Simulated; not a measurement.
# AlAu (Pm-3m): a soft mode frozen in, part 2 of 3

Wanted: the energy along a soft mode of AlAu (Pm-3m) and the structure at the end.

DFT LDA, scalar-relativistic, plane waves, norm-conserving pseudopotentials.

So far, highest frequency on the path or at a solved wavevector (cm⁻¹): step 2 (phonons on a q mesh) 287. Also lowest frequency on the path (cm⁻¹): step 2 -46.7.

## (4) The mode frozen in, largest atomic shift 0.22 Å

The atoms are moved along the unstable eigenvector, the largest shift by 0.22 Å, with the cell fixed.

Contents of input.yaml:

```yaml
crystal:
  lattice:
    - [-3.1472634365, 0.0, 0.0]
    - [0.0, -3.1472634365, -3.1472634365]
    - [0.0, -3.1472634365, 3.1472634365]
  atoms:
    - { symbol: Al, position: [0.0, 1.0, 0.0] }
    - { symbol: Al, position: [0.0, 0.5, 0.5] }
    - { symbol: Au, position: [0.4300980028, 0.0, 0.5] }
    - { symbol: Au, position: [0.5699019972, 0.5, 0.0] }
kpoints:
  mp_grid: { grid: [12, 10, 10] }
hamiltonian:
  xc: lda
  pseudopotentials: { kind: nc }
scf:
  occupations: { method: methfessel_paxton, width: 0.15 }
output:
  forces: true
  stress: true
  eigenvalues: true
```

Launch:

```
$ dft run input.yaml --threads 4 --pin off --max-ram 7168MiB --backend cpu --events-out ev --progress --plain --runs-dir out
```

Numbers of over 12 decimals in the logs are rounded to 6 here.

The program printed:

```text
[...]
Crystal: 4 atoms, lattice volume = 62.349 Å³
Basis set: ecut = 1034.032677 eV, 4733 PW (Γ)
Bands: 27, of which v1, the nominal top of the filled ones, is band 22 counted from 1 (21 counted from 0)
Symmetry: 16 space group operations
[...]
k-points: 147 of 1200
[...]
k-point 0: bands = [... 18 lower, 12.2133, 12.6995, 12.6995, 14.7327, 17.5095, 19.2616, 19.2616, 19.9845, ... 1 higher]
  k-point 1: bands = [... 18 lower, 11.8059, 12.1618, 13.1596, 15.2315, 17.7553, 18.9364, 19.0323, 20.0619, ... 1 higher]
  k-point 2: bands = [... 18 lower, 11.2828, 11.3409, 13.8409, 15.8628, 18.2628, 18.4608, 18.6030, 20.2872, ... 1 higher]
  k-point 146: bands = [... 18 lower, 12.8719, 12.8719, 12.9394, 12.9394, 15.2194, 15.2194, 17.2730, 17.2730, ... 1 higher]
[key lines of the parts left out:]
SCF converged after 7 iterations
Free energy (F): -8160.162851 eV
Fermi energy:    16.455665 eV
P = ⅓ Tr σ = 1.8319 GPa (18.319 kbar)
```

Wall time 12 s (4 threads of Arm Neoverse V1, shared host); peak memory 0.81 GiB; 47 s of CPU time.

This step gave:

```yaml
pressure: 1.832 GPa
energy_from_the_undistorted_cell: -4.037 meV/atom
```

The energy, extrapolated to zero smearing, is -4.04 meV/atom against the undistorted cell.

The run ends at a pressure of 1.83 GPa.

## (5) Energy along the mode, all amplitudes (two of the runs are shown above)

An imaginary frequency means negative curvature, so the energy should fall and then rise again as anharmonic terms take over.

Numbers from this step:

```
depth at the lowest point sampled  : 4.037 meV/atom
largest atomic shift at that point : 0.22 Å
```

The energy from the parent by largest atomic shift:

| largest atomic shift (Å) | energy from the parent (meV/atom) |
| --- | --- |
| 0.000 | 0 |
| 0.040 | -0.304 |
| 0.080 | -1.16 |
| 0.140 | -2.69 |
| 0.220 | -4.04 |
| 0.320 | 2.43 |
| 0.450 | 40.3 |

Displacement at unit largest shift by atom:

| atom | x (Å) | y (Å) | z (Å) | size |
| --- | --- | --- | --- | --- |
| Al1 | 0.00 | 0.00 | 0.00 | 0.00 |
| Al2 | 0.00 | 0.00 | 0.00 | 0.00 |
| Au3 | 1.00 | 0.00 | 0.00 | 1.00 |
| Au4 | -1.00 | 0.00 | 0.00 | 1.00 |

The lowest of the steps tried is at 0.22 Å, 4.04 meV/atom below the parent; the bottom of the well need not coincide with a step.

## (6) Relaxation from the frozen mode

Starting from the lowest point found, all atoms and the cell are let go, so that strain and other modes of the same symmetry can join in.

Changes to input.yaml since step 4:

```diff
@@ -21 +21,6 @@
   eigenvalues: true
+relax:
+  adjacent_minimum: "off"
+  f_tol: 0.002
+  max_steps: 120
+  cell: { stress_tol: 0.03 }
```

The program printed:

```text
[...]
Crystal: 4 atoms, lattice volume = 62.349 Å³
Basis set: ecut = 1034.032677 eV, 4733 PW (Γ)
Bands: 27, of which v1, the nominal top of the filled ones, is band 22 counted from 1 (21 counted from 0)
Symmetry: 16 space group operations
[...]
k-points: 147 of 1200
[...]
SCF iter   1: F=—  HF=-8162.911357 eV  |F-HF|=—  |Δ(HF+E_count)|=         —  Δρ=1.18e-1  dr2=1.04e1  ethr=3.10e-3  ⟨swp⟩=7.6  Hψ=20035  notcnv=0
[...]
SCF iter   7: F=-8160.162851 eV  HF=-8160.162851 eV  |F-HF|=1.10e-8  |Δ(HF+E_count)|=   2.28e-7  S|Δr|=    0.00e0  Δρ=8.52e-6  dr2=1.77e-8  ethr=2.27e-10  ⟨swp⟩=15.2  Hψ=27736  notcnv=0
SCF 1 converged in 7 iterations: F = -8160.162851 eV  dr2 = 1.77e-8
relax step   1: F+E_penalty+E_count = -8160.16285066 eV  Δ(F+E_penalty+E_count) = +0.000e0 eV  max|allowed force component| = 9.129e-5 eV/Å  Δτ_max = 0.0000 Å  P = +1.832 GPa  Ω = 62.349 Å³  (7 SCF iters, dr2 threshold 1.00e-7 eV, accepted)
Crystal: 4 atoms, lattice volume = 63.949 Å³
Basis set: ecut = 1034.032677 eV, 4837 PW (Γ)
[...]
SCF iter   5: F=-8160.178370 eV  HF=-8160.178370 eV  |F-HF|=9.34e-8  |Δ(HF+E_count)|=   1.50e-6  S|Δr|=    0.00e0  Δρ=1.88e-5  dr2=1.88e-7  ethr=9.09e-10  ⟨swp⟩=8.7  Hψ=27131  notcnv=0
SCF 2 converged in 5 iterations: F = -8160.178370 eV  dr2 = 1.88e-7
relax step   2: F+E_penalty+E_count = -8160.17836995 eV  Δ(F+E_penalty+E_count) = -1.552e-2 eV  max|allowed force component| = 1.034e-1 eV/Å  Δτ_max = 0.0137 Å  P = -1.368 GPa  Ω = 63.949 Å³  energy of the carried Pulay correction = -1.901e-4 eV  (5 SCF iters, dr2 threshold 4.00e-7 eV, accepted)
Crystal: 4 atoms, lattice volume = 63.861 Å³
Basis set: ecut = 1034.032677 eV, 4869 PW (Γ)
[...]
SCF iter   5: F=-8160.194102 eV  HF=-8160.194102 eV  |F-HF|=2.30e-7  |Δ(HF+E_count)|=   1.88e-6  S|Δr|=    0.00e0  Δρ=2.94e-5  dr2=3.11e-7  ethr=9.09e-10  ⟨swp⟩=8.8  Hψ=27291  notcnv=0
SCF 3 converged in 5 iterations: F = -8160.194102 eV  dr2 = 3.11e-7
relax step   3: F+E_penalty+E_count = -8160.19410215 eV  Δ(F+E_penalty+E_count) = -1.573e-2 eV  max|allowed force component| = 1.286e-1 eV/Å  Δτ_max = 0.0000 Å  P = -1.097 GPa  Ω = 63.861 Å³  energy of the carried Pulay correction = -1.800e-4 eV  (5 SCF iters, dr2 threshold 4.00e-7 eV, accepted)
[... from here on, the SCF cycles and remarks between the steps are left out ...]
relax step   4: F+E_penalty+E_count = -8160.21930458 eV  Δ(F+E_penalty+E_count) = -2.520e-2 eV  max|allowed force component| = 1.237e-1 eV/Å  Δτ_max = 0.0177 Å  P = -0.110 GPa  Ω = 63.667 Å³  energy of the carried Pulay correction = -1.573e-4 eV  (6 SCF iters, dr2 threshold 4.00e-7 eV, accepted)
relax step   5: F+E_penalty+E_count = -8160.23019101 eV  Δ(F+E_penalty+E_count) = -1.089e-2 eV  max|allowed force component| = 9.215e-2 eV/Å  Δτ_max = 0.0339 Å  P = +0.189 GPa  Ω = 63.850 Å³  energy of the carried Pulay correction = -1.790e-4 eV  (6 SCF iters, dr2 threshold 4.00e-7 eV, accepted)
relax step   6: F+E_penalty+E_count = -8160.23268591 eV  Δ(F+E_penalty+E_count) = -2.495e-3 eV  max|allowed force component| = 3.367e-2 eV/Å  Δτ_max = 0.0248 Å  P = +0.721 GPa  Ω = 63.950 Å³  energy of the carried Pulay correction = -1.907e-4 eV  (5 SCF iters, dr2 threshold 4.00e-7 eV, accepted)
relax step   7: F+E_penalty+E_count = -8160.23343125 eV  Δ(F+E_penalty+E_count) = -7.453e-4 eV  max|allowed force component| = 8.406e-4 eV/Å  Δτ_max = 0.0023 Å  P = +0.127 GPa  Ω = 64.183 Å³  energy of the carried Pulay correction = -2.180e-4 eV  (4 SCF iters, dr2 threshold 4.00e-7 eV, accepted)
relax step   8: F+E_penalty+E_count = -8160.23346748 eV  Δ(F+E_penalty+E_count) = -3.623e-5 eV  max|allowed force component| = 9.038e-4 eV/Å  Δτ_max = 0.0016 Å  P = +0.007 GPa  Ω = 64.257 Å³  energy of the carried Pulay correction = -2.267e-4 eV  (4 SCF iters, dr2 threshold 6.23e-8 eV, accepted)
relax step   9: F+E_penalty+E_count = -8160.24841343 eV  Δ(F+E_penalty+E_count) = -1.495e-2 eV  max|allowed force component| = 1.407e-3 eV/Å  Δτ_max = 0.0000 Å  P = +0.413 GPa  Ω = 64.257 Å³  stress off target by 1.08e0 GPa  SCF on the basis re-selected at this cell (its energy is not comparable with the rows above)  (7 SCF iters)
relax step  10: F+E_penalty+E_count = -8160.25424093 eV  Δ(F+E_penalty+E_count) = -5.828e-3 eV  max|allowed force component| = 8.176e-4 eV/Å  Δτ_max = 0.0135 Å  P = +0.180 GPa  Ω = 64.596 Å³  energy of the carried Pulay correction = -3.977e-5 eV  (5 SCF iters, dr2 threshold 4.00e-7 eV, accepted)
relax step  11: F+E_penalty+E_count = -8160.26163615 eV  Δ(F+E_penalty+E_count) = -7.395e-3 eV  max|allowed force component| = 7.026e-2 eV/Å  Δτ_max = 0.0272 Å  P = +0.321 GPa  Ω = 65.029 Å³  energy of the carried Pulay correction = -9.288e-5 eV  (6 SCF iters, dr2 threshold 4.00e-7 eV, accepted)
relax step  12: F+E_penalty+E_count = -8160.26274918 eV  Δ(F+E_penalty+E_count) = -1.113e-3 eV  max|allowed force component| = 3.319e-3 eV/Å  Δτ_max = 0.0121 Å  P = -0.066 GPa  Ω = 64.982 Å³  energy of the carried Pulay correction = -8.755e-5 eV  (5 SCF iters, dr2 threshold 4.00e-7 eV, accepted)
relax step  13: F+E_penalty+E_count = -8160.26289157 eV  Δ(F+E_penalty+E_count) = -1.424e-4 eV  max|allowed force component| = 1.767e-3 eV/Å  Δτ_max = 0.0010 Å  P = +0.016 GPa  Ω = 64.965 Å³  energy of the carried Pulay correction = -8.450e-5 eV  (5 SCF iters, dr2 threshold 4.88e-8 eV, accepted)
relax step  14: F+E_penalty+E_count = -8160.26290706 eV  Δ(F+E_penalty+E_count) = -1.549e-5 eV  max|allowed force component| = 1.986e-4 eV/Å  Δτ_max = 0.0000 Å  P = +0.001 GPa  Ω = 64.972 Å³  energy of the carried Pulay correction = -8.556e-5 eV  (5 SCF iters, dr2 threshold 4.43e-9 eV, accepted)
relax step  15: F+E_penalty+E_count = -8160.26362750 eV  Δ(F+E_penalty+E_count) = -7.204e-4 eV  max|allowed force component| = 1.835e-4 eV/Å  Δτ_max = 0.0000 Å  P = +0.029 GPa  Ω = 64.972 Å³  stress off target by 9.10e-2 GPa  SCF on the basis re-selected at this cell (its energy is not comparable with the rows above)  (6 SCF iters)
relax step  16: F+E_penalty+E_count = -8160.26365343 eV  Δ(F+E_penalty+E_count) = -2.593e-5 eV  max|allowed force component| = 1.596e-4 eV/Å  Δτ_max = 0.0006 Å  P = +0.012 GPa  Ω = 64.993 Å³  energy of the carried Pulay correction = -2.299e-6 eV  (4 SCF iters, dr2 threshold 2.07e-8 eV, accepted)
[...]
SCF iter   6: F=-8160.263656 eV  HF=-8160.263656 eV  |F-HF|=9.09e-13  |Δ(HF+E_count)|=  1.36e-11  S|Δr|=    0.00e0  Δρ=3.87e-8  dr2=6.26e-13  ethr=1.00e-12  ⟨swp⟩=11.4  Hψ=26655  notcnv=0
SCF 17 converged in 6 iterations: F = -8160.263656 eV  dr2 = 6.26e-13
relax step  17: F+E_penalty+E_count = -8160.26365557 eV  Δ(F+E_penalty+E_count) = -2.144e-6 eV  max|allowed force component| = 1.840e-4 eV/Å  Δτ_max = 0.0000 Å  P = +0.013 GPa  Ω = 64.993 Å³  stress off target by 1.89e-2 GPa  SCF on the basis re-selected at this cell (its energy is not comparable with the rows above)  (6 SCF iters)
[...]
SCF converged after 6 iterations
[...]
Free energy (F): -8160.263656 eV
[...]
Internal energy: -8160.265375 eV  (E = F + TS)
E sigma→0 (E₀):  -8160.264085 eV
Entropy (-TS):   0.001719 eV (0.430 meV/atom)
Fermi energy:    15.442042 eV
[...]
--- Forces (eV/Å), atoms counted from 1 ---
  atom   1  Al    -0.00000000     0.00000000    -0.00000000
  atom   2  Al     0.00000000    -0.00000000     0.00000000
  atom   3  Au    -0.00018399     0.00000000    -0.00000000
  atom   4  Au     0.00018399    -0.00000000     0.00000000
  max |Σ_I F_I| component: 2.78e-17 eV/Å
--- Stress (GPa, compression-positive) ---
        0.018900       0.000000       0.000000
        0.000000       0.009479       0.000000
        0.000000       0.000000       0.009479
  P = ⅓ Tr σ = 0.0126 GPa (0.126 kbar)
--- Band table (eV; the first three rows and the last of 147) ---
  k-point 0: bands = [... 18 lower, 11.4695, 13.1465, 13.1465, 13.5648, 17.5122, 17.7148, 17.8652, 21.0086, ... 1 higher]
  k-point 1: bands = [... 18 lower, 11.2229, 12.1745, 13.4631, 14.3574, 17.5189, 17.7990, 18.2034, 20.4692, ... 1 higher]
  k-point 2: bands = [... 18 lower, 10.7655, 11.0974, 14.1352, 15.0691, 17.5271, 17.7786, 19.3408, 19.4985, ... 1 higher]
  k-point 146: bands = [... 18 lower, 10.6825, 10.6825, 12.4748, 12.4748, 14.6499, 14.6499, 15.4284, 15.4284, ... 1 higher]
--- Relaxed structure (14 steps of the walk, 14 accepted, 3 SCFs on fresh bases) ---
  F+E_penalty+E_count = -8160.26365557 eV   max|allowed force component| = 1.840e-4 eV/Å   (the final SCF, on the basis selected at the relaxed cell)
  cell:  # Å, volume = 64.9935 Å³
    - [-3.801129, 0, 0]
    - [0, -2.923907, -2.923907]
    - [0, -2.923907, 2.923907]
  atoms:
    - { symbol: Al, position: [-3.789394862542372e-19, 1.0, 0.0] }
    - { symbol: Al, position: [-3.7893948625423724e-19, 0.5, 0.5] }
    - { symbol: Au, position: [0.392096, 0.0, 0.5] }
    - { symbol: Au, position: [0.607904, 0.5, 0.0] }
```

Run time: 4.2 min. Hardware: 4 threads; peak memory 0.9 GiB.

The steps of the relaxation:

| step | energy less that of the first step (eV) | largest force component (eV/Å) | pressure (GPa) | volume (Å³) |
| --- | --- | --- | --- | --- |
| 1 | 0.0000 | 0.0001 | 1.83 | 62.35 |
| 2 | -0.0155 | 0.1034 | -1.37 | 63.95 |
| 3 | -0.0313 | 0.1286 | -1.10 | 63.86 |
| 4 | -0.0565 | 0.1237 | -0.11 | 63.67 |
| 5 | -0.0673 | 0.0922 | 0.19 | 63.85 |
| 6 | -0.0698 | 0.0337 | 0.72 | 63.95 |
| 7 | -0.0706 | 0.0008 | 0.13 | 64.18 |
| 8 | -0.0706 | 0.0009 | 0.01 | 64.26 |
| 9* | -0.0856 | 0.0014 | 0.41 | 64.26 |
| 10 | -0.0914 | 0.0008 | 0.18 | 64.60 |
| 11 | -0.0988 | 0.0703 | 0.32 | 65.03 |
| 12 | -0.0999 | 0.0033 | -0.07 | 64.98 |
| 13 | -0.1000 | 0.0018 | 0.02 | 64.97 |
| 14 | -0.1001 | 0.0002 | 0.00 | 64.97 |
| 15* | -0.1008 | 0.0002 | 0.03 | 64.97 |
| 16 | -0.1008 | 0.0002 | 0.01 | 64.99 |
| 17* | -0.1008 | 0.0002 | 0.01 | 64.99 |

Relaxation steps marked * repeat the geometry before them on a plane-wave basis chosen anew for their cell, so energy and pressure can jump there.

Forces are held to the 16 operations that the run works with; a distortion that breaks them can't arise in this run.

| cell as run | before | after | change |
| --- | --- | --- | --- |
| a (Å) | 3.147 | 3.801 | +20.8 % |
| b (Å) | 4.451 | 4.135 | -7.1 % |
| c (Å) | 4.451 | 4.135 | -7.1 % |
| volume (Å³/atom) | 15.59 | 16.25 | +4.2 % |

The atoms that moved most (Å, as changes of fractional coordinates times the final cell):

| atom | dx | dy | dz | length |
| --- | --- | --- | --- | --- |
| Au3 | 0.144 | 0.000 | 0.000 | 0.144 |
| Au4 | -0.144 | 0.000 | 0.000 | 0.144 |

Numbers from this step:

```
pressure        : 0.01262 GPa
volume per atom : 16.25 Å³
```

The distorted start has space group P4/nmm; the relaxation ends in P4/nmm.

## (7) The new phase in its own primitive cell

The relaxed structure is symmetrised, reduced to its primitive cell and relaxed tightly, as its phonons need.

input.yaml, the sections that differ from step 6:

```yaml
crystal:
  lattice:
    - [4.1350289405, 0.0, 0.0]
    - [0.0, 4.1350289405, 0.0]
    - [0.0, 0.0, 3.8011289883]
  atoms:
    - { symbol: Al, position: [0.0, 0.0, 0.0] }
    - { symbol: Al, position: [0.5, 0.5, 0.0] }
    - { symbol: Au, position: [0.0, 0.5, 0.3920960637] }
    - { symbol: Au, position: [0.5, 0.0, 0.6079039363] }
kpoints:
  mp_grid: { grid: [10, 10, 10] }
relax:
  adjacent_minimum: "off"
  f_tol: 0.001
  max_steps: 60
  cell: { stress_tol: 0.01 }
# hamiltonian, scf, output: as in step 6
```

The program printed:

```text
[...]
Crystal: 4 atoms, lattice volume = 64.993 Å³
Basis set: ecut = 1034.032677 eV, 4911 PW (Γ)
Bands: 27, of which v1, the nominal top of the filled ones, is band 22 counted from 1 (21 counted from 0)
Symmetry: 16 space group operations
[...]
k-points: 126 of 1000
[...]
--- Relaxed structure (8 steps of the walk, 6 accepted, 1 SCFs on fresh bases) ---
[...]
cell:  # Å, volume = 64.7963 Å³
    - [4.180219, 0, 0.0]
    - [0, 4.180219, 0.0]
    - [0.0, 0.0, 3.708105]
  atoms:
    - { symbol: Al, position: [0, 0, 0] }
    - { symbol: Al, position: [0.5, 0.5, 0] }
    - { symbol: Au, position: [0, 0.5, 0.396492] }
    - { symbol: Au, position: [0.5, 0, 0.603508] }
[key lines of the parts left out:]
SCF converged after 6 iterations
Free energy (F): -8160.265348 eV
Fermi energy:    15.535526 eV
P = ⅓ Tr σ = 0.0027 GPa (0.027 kbar)
```

Run time: 2.1 min. Hardware: 4 threads; peak memory 0.83 GiB.

The steps of the relaxation:

| step | energy less that of the first step (eV) | largest force component (eV/Å) | pressure (GPa) | volume (Å³) |
| --- | --- | --- | --- | --- |
| 1 | 0.0000 | 0.0368 | 0.17 | 64.99 |
| 2 | -0.0011 | 0.0147 | 0.18 | 64.88 |
| 3 | 0.0078 | 0.0629 | -0.41 | 64.60 |
| 4 | -0.0044 | 0.0076 | -0.12 | 64.89 |
| 5 | -0.0046 | 0.0170 | 0.14 | 64.78 |
| 6 | -0.0025 | 0.0538 | -0.44 | 64.82 |
| 7 | -0.0047 | 0.0013 | -0.01 | 64.79 |
| 8 | -0.0048 | 0.0002 | 0.00 | 64.80 |
| 9* | -0.0048 | 0.0002 | 0.00 | 64.80 |

Relaxation steps marked * repeat the geometry before them on a plane-wave basis chosen anew for their cell, so energy and pressure can jump there. Relaxation steps 3, 6 were tried and not accepted.

The run keeps the 16 symmetry operations that it works with, so distortions that break them were not tested.

| conventional cell, symmetrised | before | after | change |
| --- | --- | --- | --- |
| a (Å) | 4.135 | 4.180 | +1.1 % |
| b (Å) | 4.135 | 4.180 | +1.1 % |
| c (Å) | 3.801 | 3.708 | -2.4 % |
| volume (Å³/atom) | 16.25 | 16.20 | -0.3 % |

The atoms that moved most (Å, as changes of fractional coordinates times the final cell):

| atom | dx | dy | dz | length |
| --- | --- | --- | --- | --- |
| Au4 | 0.000 | 0.000 | -0.016 | 0.016 |
| Au3 | 0.000 | 0.000 | 0.016 | 0.016 |

The relaxed structure:

```cif
data_structure
_symmetry_space_group_name_H-M 'P 1'
_symmetry_Int_Tables_number 1
_cell_length_a 4.1802
_cell_length_b 4.1802
_cell_length_c 3.7081
_cell_angle_alpha 90.000
_cell_angle_beta 90.000
_cell_angle_gamma 90.000
_cell_volume 64.80
loop_
_atom_site_label
_atom_site_type_symbol
_atom_site_fract_x
_atom_site_fract_y
_atom_site_fract_z
_atom_site_occupancy
Al1 Al 0.00000 0.00000 0.00000 1
Al2 Al 0.50000 0.50000 0.00000 1
Au3 Au 0.00000 0.50000 0.39649 1
Au4 Au 0.50000 0.00000 0.60351 1
```

Numbers from this step:

- pressure: 0.002653 GPa
- volume per atom: 16.20 Å³

The largest force component left is 0.21 meV/Å and the pressure is 0.003 GPa, within the tolerances set. The cell now holds 16.20 Å³/atom.

(Part 2 of 3 ends here.)

[Logs are printed without paths, hosts, clocks, repeated set-up lines and the standing remarks that a program may print on its own settings, such as how far it seeks lower states.]

[Hosts, paths, dates, database ids (printed as entryN), source tags and the programs' standing remarks are cut or masked in the printed files.]
